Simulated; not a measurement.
Rows from a G0W0 calculation on SnS2 (P-3m1) (G0W0 on PBE, plane waves, PAW; 6×6×4 mesh, 202 empty bands, screening to 120 eV, plasmon pole), in eV. Spin-orbit coupling is left out.

```
row      Σx     Σc     Vxc     Z
  A  -10.78  -3.27  -14.39  0.79
  B   -7.81  -4.13  -12.19  0.81
  C  -18.44   2.17  -15.77  0.76
  D  -18.18   2.06  -15.64  0.77
  E  -11.75  -3.43  -15.56  0.80
  F   -7.46  -4.23  -11.95  0.80
```

Question: Which rows are filled states and which are empty ones, and how can one tell?

Filled: C and D. Empty: A, B, E and F. The sign of Σc tells: for a filled state bare exchange, which holds its interaction with itself, lies below Vxc (Σx − Vxc is -2.5 eV or lower here) and screening gives part back as a positive Σc. For an empty state Σx lies above Vxc (+3.6 eV or more) and the Coulomb hole leaves Σc negative.

The run (G0W0, PBE, SnS2, 3 atoms, k-mesh 6×6×4, cutoff 420 eV, 202 empty bands, screening cutoff 120 eV, plasmon pole) took 53 s on 1 × NVIDIA H100 80GB HBM3 (shared by up to 6 runs) with 3 threads of AMD EPYC 7R13 (Zen 3), shared host.

[Paths, hosts, dates, memory and timing lines, banners, echoed tables and standing remarks are left out of the program output.]

[Logs are printed without paths, hosts, clocks, repeated set-up lines and the standing remarks that a program may print on its own settings, such as how far it seeks lower states.]

[Runs of the session that timed out or met a known fault of the program may be left out.]

[Cells called generated may have been cut or substituted from an entry of the Crystallography Open Database or the Materials Project.]

[Hosts, paths, dates, database ids (printed as entryN), source tags and the programs' standing remarks are cut or masked in the printed files.]
